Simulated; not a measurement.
# Straining SiO2 (Cristobalite): density functionals against G0W0, part 2 of 3

Wanted: gap changes of SiO2 (Cristobalite) under several strains (per length; ions relaxed at each).

A semilocal functional, HSE06 and G0W0, plane waves, PAW. Known limits of the many-body steps: not at the basis limit; coarse k mesh.

So far. Step 12 (Hydrostatic -4.0 %: G0W0): The gap on the mesh goes from 5.79 eV to 8.74 eV, a correction of +2.95 eV. Between the two edge states, bare exchange in place of the xc potential would open the gap by 10.58 eV, and correlation takes back 7.63 eV. Step 13 (Hydrostatic -4.0 %: HSE06): The gap stands +1.85 eV against PBE.

The database entry behind the starting cell lists a temperature of 340 K, so it need not match the best structure at ambient conditions.

## Step 14: Uniaxial along z -1.5 %: relaxing the ions

This step: DFT, PBE, plane waves, PAW; PAW set soft_1.

The cell differs from the one that the last finished run ended in (a 4.783 → 4.982 Å, b 4.783 → 4.982 Å, c 6.684 → 6.859 Å).

input.yaml

```yaml
crystal:
  lattice:
    - [4.982, 0.0, 0.0]
    - [0.0, 4.982, 0.0]
    - [0.0, 0.0, 6.858555]
  atoms:
    - { symbol: Si, position: [0.3039760344, 0.3039760344, 0.0] }
    - { symbol: Si, position: [0.1960239656, 0.8039760344, 0.25] }
    - { symbol: Si, position: [0.6960239656, 0.6960239656, 0.5] }
    - { symbol: Si, position: [0.8039760344, 0.1960239656, 0.75] }
    - { symbol: O, position: [0.2372790677, 0.1141289987, 0.1838165705] }
    - { symbol: O, position: [0.3858710013, 0.7372790677, 0.4338165705] }
    - { symbol: O, position: [0.7627209323, 0.8858710013, 0.6838165705] }
    - { symbol: O, position: [0.6141289987, 0.2627209323, 0.9338165705] }
    - { symbol: O, position: [0.7372790677, 0.3858710013, 0.5661834295] }
    - { symbol: O, position: [0.8858710013, 0.7627209323, 0.3161834295] }
    - { symbol: O, position: [0.2627209323, 0.6141289987, 0.0661834295] }
    - { symbol: O, position: [0.1141289987, 0.2372790677, 0.8161834295] }
kpoints:
  mp_grid: { grid: [4, 4, 4] }
hamiltonian:
  xc: pbe
  pseudopotentials: { kind: paw, paw: { folder: soft_1 } }
scf:
  occupations: { method: fermi_dirac, width: 0.02 }
relax:
  f_tol: 0.01
output:
  write_density: true
  write_potential: true
  elf: true
  volumetric_format: npy
```

The run is started by

```bash
dft run input.yaml --threads 2 --pin off --max-ram 73728MiB --backend cuda --events-out ev --progress --plain --runs-dir out --devices 1 --max-vram 13GiB
```

Run time: 15 s. Hardware: 1 × NVIDIA H100 80GB HBM3 (shared by 6 runs) with 2 threads of AMD EPYC 7R13 (Zen 3), shared host; peak memory 1 GiB.

Step by step:

```tsv
step	energy less that of the first step (eV)	largest force component (eV/Å)
1	0.0000	0.3708
2	-0.0142	0.2595
3	-0.0300	0.0120
4	-0.0300	0.0119
5	-0.0302	0.0015
```

Forces are held to the 8 operations that the run works with; a distortion that breaks them can't arise in this run.

The atoms that moved most (Å):

```tsv
atom	dx	dy	dz	length
O11	0.005	0.018	-0.020	0.028
O5	-0.005	0.018	0.020	0.028
O10	-0.018	0.005	-0.020	0.028
O9	-0.005	-0.018	-0.020	0.028
O7	0.005	-0.018	0.020	0.028
O8	0.018	0.005	0.020	0.028
O6	-0.018	-0.005	0.020	0.028
O12	0.018	-0.005	-0.020	0.028
```

## Step 15: Uniaxial along z -1.5 %: PBE

input.yaml

```yaml
crystal:
  lattice:
    - [4.982, 0.0, 0.0]
    - [0.0, 4.982, 0.0]
    - [0.0, 0.0, 6.858555]
  atoms:
    - { symbol: Si, position: [0.306213355, 0.306213355, 0.0] }
    - { symbol: Si, position: [0.193786645, 0.806213355, 0.25] }
    - { symbol: Si, position: [0.693786645, 0.693786645, 0.5] }
    - { symbol: Si, position: [0.806213355, 0.193786645, 0.75] }
    - { symbol: O, position: [0.2361929174, 0.1177832669, 0.1867700796] }
    - { symbol: O, position: [0.3822167331, 0.7361929174, 0.4367700796] }
    - { symbol: O, position: [0.7638070826, 0.8822167331, 0.6867700796] }
    - { symbol: O, position: [0.6177832669, 0.2638070826, 0.9367700796] }
    - { symbol: O, position: [0.7361929174, 0.3822167331, 0.5632299204] }
    - { symbol: O, position: [0.8822167331, 0.7638070826, 0.3132299204] }
    - { symbol: O, position: [0.2638070826, 0.6177832669, 0.0632299204] }
    - { symbol: O, position: [0.1177832669, 0.2361929174, 0.8132299204] }
kpoints:
  mp_grid: { grid: [6, 6, 4] }
  band_path:
    path:
      - [0.0, 0.0, 0.0]
      - [0.0, 0.5, 0.0]
      - [0.5, 0.5, 0.0]
      - [0.0, 0.0, 0.5]
      - [0.0, 0.5, 0.5]
      - [0.5, 0.5, 0.5]
    npoints: 1
hamiltonian:
  xc: pbe
  pseudopotentials: { kind: paw, paw: { folder: soft_1 } }
scf:
  occupations: { method: fermi_dirac, width: 0.02 }
  n_extra_bands: 8
output:
  eigenvalues: true
  forces: true
  stress: true
```

Run time: 8.1 s. Hardware: 1 × NVIDIA H100 80GB HBM3 (shared by 6 runs) with 2 threads; peak memory 0.95 GiB.

This step gave:

```yaml
pressure: 1.279 GPa
gap: 5.618 eV
valence_top_at: Γ
conduction_bottom_at: Γ
least_direct_gap: 5.618 eV
```

The gap is direct, at Γ.

## Step 16: Uniaxial along z -1.5 %: G0W0

This step: G0W0 on PBE, plane waves, PAW; PAW set soft_1.

input.yaml, the sections that differ from step 15:

```yaml
kpoints:
  mp_grid: { grid: [4, 4, 2] }
scf:
  occupations: { method: fixed }
gw:
  n_empty_bands: 650
  ecut_chi: 140
  qp_bands: [v4, c4]
  qp_kpoints: band_edges
  screening: { model: contour_deformation }
# crystal, hamiltonian: as in step 15
# output: removed
```

Run time: 31 s. Hardware: 1 × NVIDIA H100 80GB HBM3 (shared by 6 runs) with 2 threads; peak memory 2.4 GiB.

Numbers from this step:

```
bands summed                                 : 682
RPA ε∞ on this mesh (eigenvalues)            : 2.209, 2.228, 2.228
plane waves in the screening matrix          : 641
G0W0 gap on the mesh                         : 8.589 eV
k of the valence top                         : 0, 0, 0
k of the conduction bottom                   : 0, 0, 0
starting gap on the mesh                     : 5.618 eV
least direct G0W0 gap on the computed points : 8.589 eV
```

The gap on the mesh goes from 5.62 eV to 8.59 eV, a correction of +2.97 eV. Between the two edge states, bare exchange in place of the xc potential would open the gap by 10.33 eV, and correlation takes back 7.36 eV.

## Step 17: Uniaxial along z -1.5 %: HSE06

This step: DFT, HSE06, plane waves, PAW; PAW set soft_1.

Edit input.yaml of step 16 so:

```diff
@@ -20,4 +20,13 @@
   mp_grid: { grid: [4, 4, 2] }
+  band_path:
+    path:
+      - [0.0, 0.0, 0.0]
+      - [0.0, 0.5, 0.0]
+      - [0.5, 0.5, 0.0]
+      - [0.0, 0.0, 0.5]
+      - [0.0, 0.5, 0.5]
+      - [0.5, 0.5, 0.5]
+    npoints: 1
 hamiltonian:
-  xc: pbe
+  xc: hse06
   pseudopotentials: { kind: paw, paw: { folder: soft_1 } }
@@ -25,7 +34,4 @@
   occupations: { method: fixed }
-gw:
-  n_empty_bands: 650
-  ecut_chi: 140
-  qp_bands: [v4, c4]
-  qp_kpoints: band_edges
-  screening: { model: contour_deformation }
+  n_extra_bands: 8
+output:
+  eigenvalues: true
```

Wall time 32 s (1 × NVIDIA H100 80GB HBM3 (shared by 6 runs) with 2 threads); peak memory 1.3 GiB; 38 s of CPU time.

Numbers from this step:

* gap: 7.425 eV
* valence top at: Γ
* conduction bottom at: Γ
* least direct gap: 7.425 eV

The gap stands +1.81 eV against PBE.

## Step 18: Biaxial in xy +1.5 %: relaxing the ions

This step: DFT, PBE, plane waves, PAW; PAW set soft_1.

The cell differs from the one that the last finished run ended in (a 4.982 → 5.057 Å, b 4.982 → 5.057 Å, c 6.859 → 6.963 Å).

input.yaml

```yaml
crystal:
  lattice:
    - [5.05673, 0.0, 0.0]
    - [0.0, 5.05673, 0.0]
    - [0.0, 0.0, 6.963]
  atoms:
    - { symbol: Si, position: [0.3039760344, 0.3039760344, 0.0] }
    - { symbol: Si, position: [0.1960239656, 0.8039760344, 0.25] }
    - { symbol: Si, position: [0.6960239656, 0.6960239656, 0.5] }
    - { symbol: Si, position: [0.8039760344, 0.1960239656, 0.75] }
    - { symbol: O, position: [0.2372790677, 0.1141289987, 0.1838165705] }
    - { symbol: O, position: [0.3858710013, 0.7372790677, 0.4338165705] }
    - { symbol: O, position: [0.7627209323, 0.8858710013, 0.6838165705] }
    - { symbol: O, position: [0.6141289987, 0.2627209323, 0.9338165705] }
    - { symbol: O, position: [0.7372790677, 0.3858710013, 0.5661834295] }
    - { symbol: O, position: [0.8858710013, 0.7627209323, 0.3161834295] }
    - { symbol: O, position: [0.2627209323, 0.6141289987, 0.0661834295] }
    - { symbol: O, position: [0.1141289987, 0.2372790677, 0.8161834295] }
kpoints:
  mp_grid: { grid: [4, 4, 4] }
hamiltonian:
  xc: pbe
  pseudopotentials: { kind: paw, paw: { folder: soft_1 } }
scf:
  occupations: { method: fermi_dirac, width: 0.02 }
relax:
  f_tol: 0.01
```

The job ended after 13 s (1 × NVIDIA H100 80GB HBM3 (shared by 6 runs) with 2 threads; peak memory 0.98 GiB; 16 s of CPU time).

The steps of the relaxation:

```tsv
step	energy less that of the first step (eV)	largest force component (eV/Å)
1	0.0000	0.4210
2	-0.0396	0.2657
3	-0.0691	0.1434
4	-0.0761	0.0225
5	-0.0762	0.0025
```

The run keeps the 8 symmetry operations that it works with, so distortions that break them were not tested.

The atoms that moved most (Å):

```tsv
atom	dx	dy	dz	length
O12	-0.055	0.009	0.026	0.061
O6	0.055	0.009	-0.026	0.061
O5	0.009	-0.055	-0.026	0.061
O9	0.009	0.055	0.026	0.061
O10	0.055	-0.009	0.026	0.061
O7	-0.009	0.055	-0.026	0.061
O8	-0.055	-0.009	-0.026	0.061
O11	-0.009	-0.055	0.026	0.061
```

## Step 19: Biaxial in xy +1.5 %: PBE

input.yaml

```yaml
crystal:
  lattice:
    - [5.05673, 0.0, 0.0]
    - [0.0, 5.05673, 0.0]
    - [0.0, 0.0, 6.963]
  atoms:
    - { symbol: Si, position: [0.2989987203, 0.2989987203, 0.0] }
    - { symbol: Si, position: [0.2010012797, 0.7989987203, 0.25] }
    - { symbol: Si, position: [0.7010012797, 0.7010012797, 0.5] }
    - { symbol: Si, position: [0.7989987203, 0.2010012797, 0.75] }
    - { symbol: O, position: [0.2391204866, 0.1033321134, 0.18001459] }
    - { symbol: O, position: [0.3966678866, 0.7391204866, 0.43001459] }
    - { symbol: O, position: [0.7608795134, 0.8966678866, 0.68001459] }
    - { symbol: O, position: [0.6033321134, 0.2608795134, 0.93001459] }
    - { symbol: O, position: [0.7391204866, 0.3966678866, 0.56998541] }
    - { symbol: O, position: [0.8966678866, 0.7608795134, 0.31998541] }
    - { symbol: O, position: [0.2608795134, 0.6033321134, 0.06998541] }
    - { symbol: O, position: [0.1033321134, 0.2391204866, 0.81998541] }
kpoints:
  mp_grid: { grid: [6, 6, 4] }
  band_path:
    path:
      - [0.0, 0.0, 0.0]
      - [0.0, 0.5, 0.0]
      - [0.5, 0.5, 0.0]
      - [0.0, 0.0, 0.5]
      - [0.0, 0.5, 0.5]
      - [0.5, 0.5, 0.5]
    npoints: 1
hamiltonian:
  xc: pbe
  pseudopotentials: { kind: paw, paw: { folder: soft_1 } }
scf:
  occupations: { method: fermi_dirac, width: 0.02 }
  n_extra_bands: 8
output:
  eigenvalues: true
  forces: true
  stress: true
  write_density: true
  write_potential: true
  elf: true
  volumetric_format: npy
```

Wall time 6.7 s (1 × NVIDIA H100 80GB HBM3 (shared by 6 runs) with 2 threads); peak memory 1 GiB.

This step gave:

```yaml
pressure: 0.4434 GPa
gap: 5.545 eV
valence_top_at: Γ
conduction_bottom_at: Γ
least_direct_gap: 5.545 eV
```

The gap is direct, at Γ.

## Step 20: Biaxial in xy +1.5 %: G0W0

This step: G0W0 on PBE, plane waves, PAW; PAW set soft_1.

input.yaml, the sections that differ from step 19:

```yaml
kpoints:
  mp_grid: { grid: [4, 4, 2] }
scf:
  occupations: { method: fixed }
gw:
  n_empty_bands: 650
  ecut_chi: 140
  qp_bands: [v4, c4]
  qp_kpoints: band_edges
  screening: { model: contour_deformation }
# crystal, hamiltonian: as in step 19
# output: removed
```

Elapsed: 42 s, on 1 × NVIDIA H100 80GB HBM3 (shared by 6 runs) with 2 threads; peak memory 2.5 GiB.

Numbers from this step:

```
bands summed                                 : 682
RPA ε∞ on this mesh (eigenvalues)            : 2.157, 2.175, 2.175
plane waves in the screening matrix          : 657
G0W0 gap on the mesh                         : 8.519 eV
k of the valence top                         : 0, 0, 0
k of the conduction bottom                   : 0, 0, 0
starting gap on the mesh                     : 5.544 eV
least direct G0W0 gap on the computed points : 8.519 eV
```

The gap on the mesh goes from 5.54 eV to 8.52 eV, a correction of +2.97 eV. Between the two edge states, bare exchange in place of the xc potential would open the gap by 10.23 eV, and correlation takes back 7.25 eV.

## Step 21: Biaxial in xy +1.5 %: HSE06

This step: DFT, HSE06, plane waves, PAW; PAW set soft_1.

Edit input.yaml of step 20 so:

```diff
@@ -20,4 +20,13 @@
   mp_grid: { grid: [4, 4, 2] }
+  band_path:
+    path:
+      - [0.0, 0.0, 0.0]
+      - [0.0, 0.5, 0.0]
+      - [0.5, 0.5, 0.0]
+      - [0.0, 0.0, 0.5]
+      - [0.0, 0.5, 0.5]
+      - [0.5, 0.5, 0.5]
+    npoints: 1
 hamiltonian:
-  xc: pbe
+  xc: hse06
   pseudopotentials: { kind: paw, paw: { folder: soft_1 } }
@@ -25,7 +34,4 @@
   occupations: { method: fixed }
-gw:
-  n_empty_bands: 650
-  ecut_chi: 140
-  qp_bands: [v4, c4]
-  qp_kpoints: band_edges
-  screening: { model: contour_deformation }
+  n_extra_bands: 8
+output:
+  eigenvalues: true
```

Elapsed: 24 s, on 1 × NVIDIA H100 80GB HBM3 (shared by 6 runs) with 2 threads; peak memory 1.3 GiB; 33 s of CPU time.

Numbers from this step:

| Quantity | Value |
| --- | --- |
| gap | 7.334 eV |
| valence top at | Γ |
| conduction bottom at | Γ |
| least direct gap | 7.334 eV |

The gap stands +1.79 eV against PBE.

## Step 22: Uniaxial along x -3.0 %: relaxing the ions

This step: DFT, PBE, plane waves, PAW; PAW set soft_1.

The cell differs from the one that the last finished run ended in (a 5.057 → 4.833 Å, b 5.057 → 4.982 Å).

input.yaml

```yaml
crystal:
  lattice:
    - [4.83254, 0.0, 0.0]
    - [0.0, 4.982, 0.0]
    - [0.0, 0.0, 6.963]
  atoms:
    - { symbol: Si, position: [0.3039760344, 0.3039760344, 0.0] }
    - { symbol: Si, position: [0.1960239656, 0.8039760344, 0.25] }
    - { symbol: Si, position: [0.6960239656, 0.6960239656, 0.5] }
    - { symbol: Si, position: [0.8039760344, 0.1960239656, 0.75] }
    - { symbol: O, position: [0.2372790677, 0.1141289987, 0.1838165705] }
    - { symbol: O, position: [0.3858710013, 0.7372790677, 0.4338165705] }
    - { symbol: O, position: [0.7627209323, 0.8858710013, 0.6838165705] }
    - { symbol: O, position: [0.6141289987, 0.2627209323, 0.9338165705] }
    - { symbol: O, position: [0.7372790677, 0.3858710013, 0.5661834295] }
    - { symbol: O, position: [0.8858710013, 0.7627209323, 0.3161834295] }
    - { symbol: O, position: [0.2627209323, 0.6141289987, 0.0661834295] }
    - { symbol: O, position: [0.1141289987, 0.2372790677, 0.8161834295] }
kpoints:
  mp_grid: { grid: [4, 4, 4] }
hamiltonian:
  xc: pbe
  pseudopotentials: { kind: paw, paw: { folder: soft_1 } }
scf:
  occupations: { method: fermi_dirac, width: 0.02 }
relax:
  f_tol: 0.01
```

Elapsed: 12 s, on 1 × NVIDIA H100 80GB HBM3 (shared by 6 runs) with 2 threads; peak memory 0.99 GiB.

Step by step:

```tsv
step	energy less that of the first step (eV)	largest force component (eV/Å)
1	0.0000	1.0569
2	-0.0784	0.6632
3	-0.1561	0.0564
4	-0.1572	0.0317
5	-0.1579	0.0326
6	-0.1585	0.0274
7	-0.1586	0.0011
8	-0.1586	0.0011
```

The run keeps the 4 symmetry operations that it works with, so distortions that break them were not tested.

The atoms that moved most (Å):

```tsv
atom	dx	dy	dz	length
O8	0.110	0.026	0.050	0.124
O6	-0.110	-0.026	0.050	0.124
O10	-0.110	0.026	-0.050	0.124
O12	0.110	-0.026	-0.050	0.124
Si4	0.048	0.005	-0.009	0.049
Si3	-0.048	0.005	0.009	0.049
Si2	-0.048	-0.005	-0.009	0.049
Si1	0.048	-0.005	0.009	0.049
```

(Part 2 of 3 ends here.)

[Paths, hosts, dates, memory and timing lines, banners, echoed tables and standing remarks are left out of the program output.]

[Logs are printed without paths, hosts, clocks, repeated set-up lines and the standing remarks that a program may print on its own settings, such as how far it seeks lower states.]

[Runs of the session that timed out or met a known fault of the program may be left out.]

[Cells called generated may have been cut or substituted from an entry of the Crystallography Open Database or the Materials Project.]

[Hosts, paths, dates, database ids (printed as entryN), source tags and the programs' standing remarks are cut or masked in the printed files.]
